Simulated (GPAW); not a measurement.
Computed Zn K edges (GPAW, LDA, full core hole (charged cell), supercells with 5.1 to 5.6 Å between holes, Gaussian full width 1.67 eV up to 4 eV, rising linearly to 3.5 eV at 25 eV) of these absorbers are given in random order:
A. ZnO (zincite, P6_3mc): 4 O at 1.97 Å (tetrahedral, site symmetry 3m)
B. TiZnO3 (R-3): 3 O at 2.05 Å and 3 O at 2.26 Å (distorted octahedral, site symmetry 3)

Energy from 9639.4 eV of photon energy (total-energy differences plus the lowest empty eigenvalue of the charged cell, less 30.8 eV, the free-atom term for the hole's spin); mean of 1 over the first 20 eV. In the free atom LDA prices this hole about 19 eV below PBE, which is itself good to a few eV.

```csv
E (eV),spectrum 1,spectrum 2
-2.0,0.00,0.00
-1.4,0.00,0.00
-0.8,0.00,0.00
-0.2,0.00,0.00
0.4,0.00,0.00
1.0,0.02,0.01
1.6,0.06,0.02
2.2,0.15,0.04
2.8,0.20,0.10
3.4,0.19,0.23
4.0,0.18,0.45
4.6,0.25,0.69
5.2,0.30,0.90
5.8,0.30,1.05
6.4,0.44,1.18
7.0,0.97,1.29
7.6,1.85,1.37
8.2,2.69,1.42
8.8,3.01,1.50
9.4,2.65,1.68
10.0,2.05,1.94
10.6,1.69,2.18
11.2,1.50,2.29
11.8,1.29,2.15
12.4,1.10,1.79
13.0,1.05,1.42
13.6,1.10,1.20
14.2,1.12,1.08
14.8,1.08,0.97
15.4,1.01,0.83
16.0,0.94,0.70
16.6,0.86,0.63
17.2,0.77,0.61
17.8,0.68,0.66
18.4,0.62,0.75
19.0,0.58,0.88
19.6,0.57,1.01
20.2,0.57,1.12
20.8,0.57,1.18
21.4,0.57,1.20
22.0,0.57,1.16
22.6,0.57,1.10
23.2,0.57,1.04
23.8,0.57,0.99
24.4,0.55,0.95
25.0,0.53,0.91
25.6,0.51,0.87
26.2,0.51,0.83
26.8,0.51,0.80
27.4,0.53,0.79
28.0,0.56,0.79
28.6,0.59,0.79
29.2,0.60,0.80
29.8,0.61,0.80
30.4,0.60,0.79
31.0,0.58,0.76
31.6,0.58,0.72
```

Which spectrum belongs to which crystal?

Spectrum 1 is B (rising edge 9646.2 eV, maxima 6.8 eV (3.02) and 12.2 eV (1.12) above its zero). Spectrum 2 is A (rising edge 9643.8 eV, maxima 11.2 eV (2.29) and 21.2 eV (1.20) above its zero). After the best relative shift (up to 4 eV allowed) the shapes differ by 45 % r.m.s. (of the curve's own r.m.s. level). Between 0 and 30 eV on the axis shown, they part most near 8.6 eV, where TiZnO3 (R-3) is higher by 1.5. The rising edges span 2.3 eV, lowest for ZnO (zincite, P6_3mc). The higher edge belongs to the site with more neighbours (6 against 4).

The script folds with a Gaussian, whereas the core hole's own line is a Lorentzian, so the onset is too steep and the first peak too high. Lifetime broadening is put in by hand, and intensities beyond about 20 eV depend on it. Meshes are coarse enough for small ripples in TiZnO3 (R-3). All cells keep the holes under 6.5 Å apart, so shapes are probably not fully converged. The structures are entries of the Crystallography Open Database and the Materials Project (computed), used as given.

Measured cost of this study's runs, whether or not they are used above (GPAW, LDA, cutoff 500 eV), all on 4 MPI ranks of Intel Xeon 6975P-C (Granite Rapids), shared host:

| run | formula | atoms | k-mesh | spectrum's k-mesh | empty bands | core hole | wall time |
| --- | --- | --- | --- | --- | --- | --- | --- |
| SCF | TiZnO3 | 10 | 6×6×6 | – | – | – | 82 s |
| SCF | TiZnO3 | 10 | 5×5×5 | – | – | – | 47 s |
| core-level spectrum | TiZnO3 | 10 | 5×5×5 | 5×5×5 | 77 | FCH | 1.8 min |
| SCF | ZnO | 4 | 9×9×5 | – | – | – | 23 s |
| SCF | ZnO | 12 | 4×4×4 | – | – | – | 54 s |
| core-level spectrum | ZnO | 12 | 4×4×4 | 5×5×5 | 88 | FCH | 2.9 min |

[Logs are printed without paths, hosts, clocks, repeated set-up lines and the standing remarks that a program may print on its own settings, such as how far it seeks lower states.]

[Hosts, paths, dates, database ids (printed as entryN), source tags and the programs' standing remarks are cut or masked in the printed files.]
